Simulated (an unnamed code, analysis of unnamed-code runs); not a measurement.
# A defect in a sheet: V_Se (site 1) in monolayer Bi2Se3

We look for the structure, spin, formation energy and gap states of neutral V_Se (site 1) in monolayer Bi2Se3. Model: a cell of 45 host atoms with 1 Se taken out.

Method: plane-wave PAW DFT, PBEsol; supercells relaxed in a periodic cell with vacuum, the primitive cell and the final single points with the Coulomb interaction cut along the normal, in the unnamed code.

This is a report of a sequence of runs, with most program output left out.

### 1. Set-up

The cell holds 44 atoms: 18 Bi and 26 Se. Cell: a = 12.339 Å, b = 12.339 Å, c = 41.000 Å, α = 90.0°, β = 90.0°, γ = 120.0°. It derives from Bi2Se3 (Bi2Se3 monolayer (from R-3m)), repeated 3×3×1. Vacuum lies along c. Nearest the centre at fractional (0.667, 0.667, 0.500): Bi41 at 3.06 Å, Bi40 at 3.06 Å, Bi26 at 3.06 Å, Bi35 at 3.06 Å, Bi22 at 3.06 Å, Bi21 at 3.06 Å, Se42 at 4.11 Å, Se27 at 4.11 Å.

As a file:

```xyz
44
Lattice="12.3390 0.0000 0.0000 -6.1695 10.6859 0.0000 0.0000 0.0000 41.0000" Properties=species:S:1:pos:R:3
Bi    0.0000    2.3746   22.4244
Bi    2.0565    1.1873   18.5756
Se    2.0565    3.5620   20.5000
Se    0.0000    2.3746   17.0137
Se    2.0565    1.1873   23.9863
Bi   -2.0565    5.9366   22.4244
Bi    0.0000    4.7493   18.5756
Se    0.0000    7.1239   20.5000
Se   -2.0565    5.9366   17.0137
Se    0.0000    4.7493   23.9863
Bi   -4.1130    9.4986   22.4244
Bi   -2.0565    8.3112   18.5756
Se   -2.0565   10.6859   20.5000
Se   -4.1130    9.4986   17.0137
Se   -2.0565    8.3112   23.9863
Bi    4.1130    2.3746   22.4244
Bi    6.1695    1.1873   18.5756
Se    6.1695    3.5620   20.5000
Se    4.1130    2.3746   17.0137
Se    6.1695    1.1873   23.9863
Bi    2.0565    5.9366   22.4244
Bi    4.1130    4.7493   18.5756
Se    2.0565    5.9366   17.0137
Se    4.1130    4.7493   23.9863
Bi    0.0000    9.4986   22.4244
Bi    2.0565    8.3112   18.5756
Se    2.0565   10.6859   20.5000
Se    0.0000    9.4986   17.0137
Se    2.0565    8.3112   23.9863
Bi    8.2260    2.3746   22.4244
Bi   10.2825    1.1873   18.5756
Se   10.2825    3.5620   20.5000
Se    8.2260    2.3746   17.0137
Se   10.2825    1.1873   23.9863
Bi    6.1695    5.9366   22.4244
Bi    8.2260    4.7493   18.5756
Se    8.2260    7.1239   20.5000
Se    6.1695    5.9366   17.0137
Se    8.2260    4.7493   23.9863
Bi    4.1130    9.4986   22.4244
Bi    6.1695    8.3112   18.5756
Se    6.1695   10.6859   20.5000
Se    4.1130    9.4986   17.0137
Se    6.1695    8.3112   23.9863
```

The cell's shortest repeat is 12.3 Å.

### 2. The perfect sheet

One layer is cut from the bulk crystal and relaxed, atoms and in-plane cell, with the Coulomb interaction cut along the normal so that the layer doesn't feel its images.

Input file cell/input.yaml:

```yaml
crystal:
  lattice:
    - [4.143, 0.0, 0.0]
    - [-2.0715, 3.587943, 0.0]
    - [0.0, 0.0, 30.966184]
  atoms:
    - { symbol: Bi, position: [0.3333333, 0.6666667, 0.5623898] }
    - { symbol: Bi, position: [0.6666667, 0.3333333, 0.4376102] }
    - { symbol: Se, position: [1.0, 1.0, 0.5] }
    - { symbol: Se, position: [0.3333333, 0.6666667, 0.3875195] }
    - { symbol: Se, position: [0.6666667, 0.3333333, 0.6124805] }
  periodic: [true, true, false]
basis:
  ecutwfc: 420
  xc_grid: 2
hamiltonian:
  xc: pbesol
  pseudopotentials: { kind: paw, paw: { folder: soft_1 }, xc_functional: pbe }
kpoints:
  mp_grid: { grid: [9, 9, 1] }
scf:
  occupations: { method: fermi_dirac, width: 0.02 }
  max_iter: 60
relax:
  f_tol: 0.005
  max_steps: 60
  cell: {}
output:
  forces: true
checkpoint:
  write: "../cell.run"
  compress: false
  write_wavefunctions: false
  write_every: 100000
```

Command:

```bash
$ dft run input.yaml --threads 32 --pin off --max-ram 84787MiB --backend cuda --events-out ev --progress --plain --runs-dir out --max-vram 78GiB
```

Run time: 7.9 s. Hardware: 1 × NVIDIA GB200 with 32 threads of Arm Neoverse V2, shared host; peak memory 1.1 GiB; 59 s of CPU time.

The in-plane vectors went from 4.143 and 4.143 Å, as in the bulk, to 4.113 and 4.113 Å; the layer is 6.97 Å thick between its outer atoms.

### 3. Does the sheet stay flat and symmetric?

The defect-free supercell is relaxed from atoms displaced by 0.08 Å at random. A buckling or a charge-density wave of the sheet itself would otherwise be counted to the defect.

Input file pristine.relax/input.yaml:

```yaml
crystal:
  lattice:
    - [12.3390022742, 0.0, 0.0]
    - [-6.1695011371, 10.6858894268, 0.0]
    - [0.0, 0.0, 19.0]
  atoms:
    - { symbol: Bi, position: [0.1111111111, 0.2222222222, 0.6012841345] }
    - { symbol: Bi, position: [0.2222222222, 0.1111111111, 0.3987158655] }
    - { symbol: Se, position: [0.3333333333, 0.3333333333, 0.5] }
    - { symbol: Se, position: [0.1111111111, 0.2222222222, 0.3165092924] }
[... 35 atom lines left out ...]
    - { symbol: Se, position: [0.8888888889, 0.4444444444, 0.6834907076] }
    - { symbol: Bi, position: [0.7777777778, 0.8888888889, 0.6012841345] }
    - { symbol: Bi, position: [0.8888888889, 0.7777777778, 0.3987158655] }
    - { symbol: Se, position: [1.0, 1.0, 0.5] }
    - { symbol: Se, position: [0.7777777778, 0.8888888889, 0.3165092924] }
    - { symbol: Se, position: [0.8888888889, 0.7777777778, 0.6834907076] }
basis:
  ecutwfc: 420
  xc_grid: 2
hamiltonian:
  xc: pbesol
  pseudopotentials: { kind: paw, paw: { folder: soft_1 }, xc_functional: pbe }
kpoints:
  mp_grid: { grid: [2, 2, 1] }
scf:
  occupations: { method: fermi_dirac, width: 0.01 }
  max_iter: 60
output:
  forces: true
relax:
  f_tol: 0.015
  max_steps: 100
  random_displacement: { amplitude: 0.08, seed: 8358 }
```

Elapsed: 6.1 s, on 1 × NVIDIA GB200 with 32 threads; peak memory 1.5 GiB; 23 s of CPU time.

At a 2×2×1 Γ-centred mesh the symmetric supercell lies within 1 meV an atom of the primitive cell's dense mesh.

It returns to the energy of the symmetric cell, so the symmetric sheet is kept as the host.

### 4. Band edges against the vacuum level

With the interaction cut along the normal, the potential far from the sheet is the zero of energy, so band edges and defect states of different cells share one scale, as long as a cell has no dipole along the normal.

Input file host/input.yaml:

```yaml
crystal:
  lattice:
    - [4.1130007581, 0.0, 0.0]
    - [-2.056500379, 3.5619631423, 0.0]
    - [0.0, 0.0, 41.0]
  atoms:
    - { symbol: Bi, position: [0.3333333333, 0.6666666667, 0.5469365501] }
    - { symbol: Bi, position: [0.6666666667, 0.3333333333, 0.4530634499] }
    - { symbol: Se, position: [1.0, 1.0, 0.5] }
    - { symbol: Se, position: [0.3333333333, 0.6666666667, 0.4149677209] }
    - { symbol: Se, position: [0.6666666667, 0.3333333333, 0.5850322791] }
  periodic: [true, true, false]
basis:
  ecutwfc: 420
  xc_grid: 2
hamiltonian:
  xc: pbesol
  pseudopotentials: { kind: paw, paw: { folder: soft_1 }, xc_functional: pbe }
kpoints:
  mp_grid: { grid: [6, 6, 1] }
  band_path: { path: [VBM, CBM], npoints: 1 }
scf:
  occupations: { method: fixed }
  max_iter: 60
output:
  forces: true
  eigenvalues: true
  write_potential: true
  volumetric_format: npy
```

Elapsed: 2.7 s, on 1 × NVIDIA GB200 with 32 threads; peak memory 1.3 GiB; 11 s of CPU time.

No search for the edges ended, so they are those of this mesh alone, and the true gap can be smaller. The valence top lies 6.02 eV and the conduction bottom 5.11 eV below the vacuum level: a gap of 0.91 eV.

### 5. Relaxing the neutral defect

Atoms start from random displacements, so no symmetry is imposed. The relaxation runs in a plain periodic cell, 21 Å high against 41 Å with the cut-off, with 14 Å between the perfect sheet and its image; that is cheaper, but a defect with a dipole feels the field of its images there. Several total moments are run in turn (0 without spin polarisation, the others held), because an open shell can settle in more than one spin state.

Input file q0.relax/input.yaml:

```yaml
crystal:
  lattice:
    - [12.33900227, 0.0, 0.0]
    - [-6.16950114, 10.68588943, 0.0]
    - [0.0, 0.0, 21.0]
  atoms:
    - { symbol: Bi, position: [0.11111111, 0.22222222, 0.59163803] }
    - { symbol: Bi, position: [0.22222222, 0.11111111, 0.40836197] }
    - { symbol: Se, position: [0.33333333, 0.33333333, 0.5] }
    - { symbol: Se, position: [0.11111111, 0.22222222, 0.3339846] }
    - { symbol: Se, position: [0.22222222, 0.11111111, 0.6660154] }
    - { symbol: Bi, position: [0.11111111, 0.55555556, 0.59163803] }
    - { symbol: Bi, position: [0.22222222, 0.44444444, 0.40836197] }
    - { symbol: Se, position: [0.33333333, 0.66666667, 0.5] }
[... 32 atom lines left out ...]
    - { symbol: Bi, position: [0.88888889, 0.77777778, 0.40836197] }
    - { symbol: Se, position: [1.0, 1.0, 0.5] }
    - { symbol: Se, position: [0.77777778, 0.88888889, 0.3339846] }
    - { symbol: Se, position: [0.88888889, 0.77777778, 0.6660154] }
basis:
  ecutwfc: 420
  xc_grid: 2
hamiltonian:
  xc: pbesol
  pseudopotentials: { kind: paw, paw: { folder: soft_1 }, xc_functional: pbe }
kpoints:
  mp_grid: { grid: [2, 2, 1] }
scf:
  occupations: { method: fixed }
  max_iter: 60
output:
  forces: true
relax:
  f_tol: 0.02
  max_steps: 80
  random_displacement: { amplitude: 0.05, seed: 8308 }
```

Wall time 6.7 s (1 × NVIDIA GB200 with 32 threads); peak memory 1.7 GiB.

In the next tables energies count from the displaced start, and moves from the positions in the input.

The steps of the relaxation:

```
step  energy less that of the first step (eV)  largest force component (eV/Å)
   1                                   0.0000                          0.6799
   2                                  -0.2773                          0.4197
   3                                  -0.3733                          0.1908
   4                                  -0.3964                          0.0149
   5                                  -0.3964                          0.0149
```

The atoms that moved most (Å, from the sites as typed, ahead of the random displacement, the mean shift of all atoms taken out):

```
atom      dx      dy      dz  length
Se14  -0.067  -0.039   0.087   0.117
Se10   0.066   0.038  -0.087   0.116
Se39  -0.063   0.037  -0.088   0.114
Se34  -0.001  -0.073  -0.087   0.113
Se19   0.001   0.075   0.084   0.113
Se28   0.063  -0.036   0.082   0.110
Bi21   0.077   0.046  -0.059   0.108
Bi41  -0.074  -0.042   0.058   0.103
```

The atoms nearest to the centre after the run:

```
atom  distance (Å)
Bi21         2.951
Bi41         2.952
Bi40         2.955
Bi26         2.956
Bi22         2.958
Bi35         2.958
Se27         4.107
 Se8         4.108
Se18         4.109
Se42         4.111
 Se3         4.112
Se37         4.113
```

All neutral relaxations:

```
moment (μB)  filling    outcome  structures computed  largest displacement from the input (Å)  added thickness (Å)   time
          0    fixed  converged                    5                                     0.12                -0.02  6.7 s
          2  smeared  converged                    4                                     0.15                 0.11   14 s
```

With the common shift of the atoms taken out, the largest displacement is 0.12 Å, and the sheet with its defect is -0.02 Å thicker than the perfect one.

### 6. Energies and states on the vacuum scale

Single points with the cut-off give energies without the images along the normal, and levels against the vacuum; the images in the plane remain.

The cell differs from the one that the last finished run ended in (c 21.000 → 41.000 Å).

Input file q0.point.pbesol/input.yaml:

```yaml
crystal:
  lattice:
    - [12.33900227, 0.0, 0.0]
    - [-6.16950114, 10.68588943, 0.0]
    - [0.0, 0.0, 41.0]
  atoms:
    - { symbol: Bi, position: [0.11161358, 0.22179117, 0.54634439] }
    - { symbol: Bi, position: [0.22176124, 0.1114246, 0.453863] }
[... 18 atom lines left out ...]
    - { symbol: Bi, position: [0.45285863, 0.55974661, 0.54555546] }
    - { symbol: Bi, position: [0.55940743, 0.45207309, 0.45444252] }
[... 3 atom lines left out ...]
    - { symbol: Bi, position: [0.55939868, 0.77375845, 0.45443167] }
[... 8 atom lines left out ...]
    - { symbol: Bi, position: [0.77391222, 0.55961169, 0.54565955] }
[... 4 atom lines left out ...]
    - { symbol: Bi, position: [0.77377033, 0.8807029, 0.54562937] }
    - { symbol: Bi, position: [0.88091216, 0.77372575, 0.45453933] }
[... 2 atom lines left out ...]
    - { symbol: Se, position: [0.88711081, 0.77685838, 0.58482657] }
  periodic: [true, true, false]
basis:
  ecutwfc: 420
  xc_grid: 2
hamiltonian:
  xc: pbesol
  pseudopotentials: { kind: paw, paw: { folder: soft_1 }, xc_functional: pbe }
kpoints:
  mp_grid: { grid: [2, 2, 1] }
scf:
  occupations: { method: fixed }
  max_iter: 60
output:
  forces: true
  eigenvalues: true
  eigenstates: { localisation: true }
  populations: true
  dos: { e_range: [-4, 4], de: 0.05, method: smearing }
checkpoint:
  write: "../q0.point.pbesol.run"
  compress: false
  write_wavefunctions: false
  write_every: 100000
```

Wall time 11 s (1 × NVIDIA GB200 with 32 threads); peak memory 6.7 GiB.

With the cut-off the largest force on the relaxed structure is 0.015 eV/Å, so the structure stays at rest.

States next to the filling edge at the first k-point, on the run's own zero (eigenstates.tsv). The participation number counts the atoms that a state is spread over, of 44; bands count from 0.

```
spin  band  energy (eV)  occupation  participation  largest share on  share
both   337       -6.272        2.00           28.9              Se13   0.06
both   338       -6.271        2.00           28.9              Se13   0.07
both   339       -6.229        2.00           30.4              Se32   0.05
both   340       -6.228        2.00           30.4              Se32   0.05
both   341       -6.125        2.00           32.2              Se28   0.05
both   342       -5.680        2.00           18.9              Se10   0.07
both   343       -4.829        0.00           38.1              Bi25   0.04
both   344       -4.678        0.00           19.1              Bi26   0.08
both   345       -4.266        0.00           32.2              Bi31   0.05
both   346       -4.266        0.00           32.2              Bi11   0.05
both   347       -4.237        0.00           33.9              Se33   0.04
```

Under PBEsol at the first k-point of a 2×2×1 Γ-centred mesh, the highest filled state is spread over 19 of 44 atoms, and the lowest empty one, 0.85 eV above it, is spread over 38 of 44 atoms.

Formation energy from total energies, with Se (trigonal (grey) selenium) as references:

```
total moment (μB)  formation energy (eV)
                0                   2.00
                2                   2.48
```

At the limits that the elements set: 1.40 eV (Bi-rich) and 2.00 eV (Se-rich); other compounds of these elements are not counted.

### 7. Summary of results

```
valence top of the perfect sheet below vacuum                               : 6.02 eV
gap of the perfect sheet (PBEsol), on this mesh alone                       : 0.91 eV
largest displacement, common shift taken out                                : 0.12 Å
atoms nearest to the centre                                                 : Bi 2.95, Bi 2.95, Bi 2.95, Bi 2.96, Bi 2.96, Bi 2.96 Å
formation energy, elements as references (PBEsol)                           : 2.00 eV
moment of the lowest state among those obtained                             : 0 μB
levels over 0.1 eV inside the gap, on about a quarter of the atoms or fewer : 0
further levels over 0.1 eV inside the gap, spread wider                     : 1
```

Under PBEsol the neutral defect costs 2.00 eV against the perfect sheet and the elements' reference phases, lowest with the moment held at 0 μB; the state with 2 μB lies 0.49 eV higher. At the first k-point no level inside the gap and clear of its edges is confined to about a quarter of the atoms or fewer. 1 more level lies inside the gap, spread over more atoms. What this leaves open: the images lie 12.3 Å apart in the plane; semilocal functionals make the gap too small and spread bound carriers; Kohn–Sham levels are not transition levels, and excitons, strong in sheets, are left out; spin–orbit coupling, which matters for the heavy atoms here, is left out; a free-standing sheet, no substrate.

[Logs are printed without paths, hosts, clocks, repeated set-up lines and the standing remarks that a program may print on its own settings, such as how far it seeks lower states.]

[Hosts, paths, dates, database ids (printed as entryN), source tags and the programs' standing remarks are cut or masked in the printed files.]

[Maps of the electrostatic potential energy from the unnamed code leave out the sawtooth potential of an applied field or a dipole correction, so their vacuum need not be flat.]
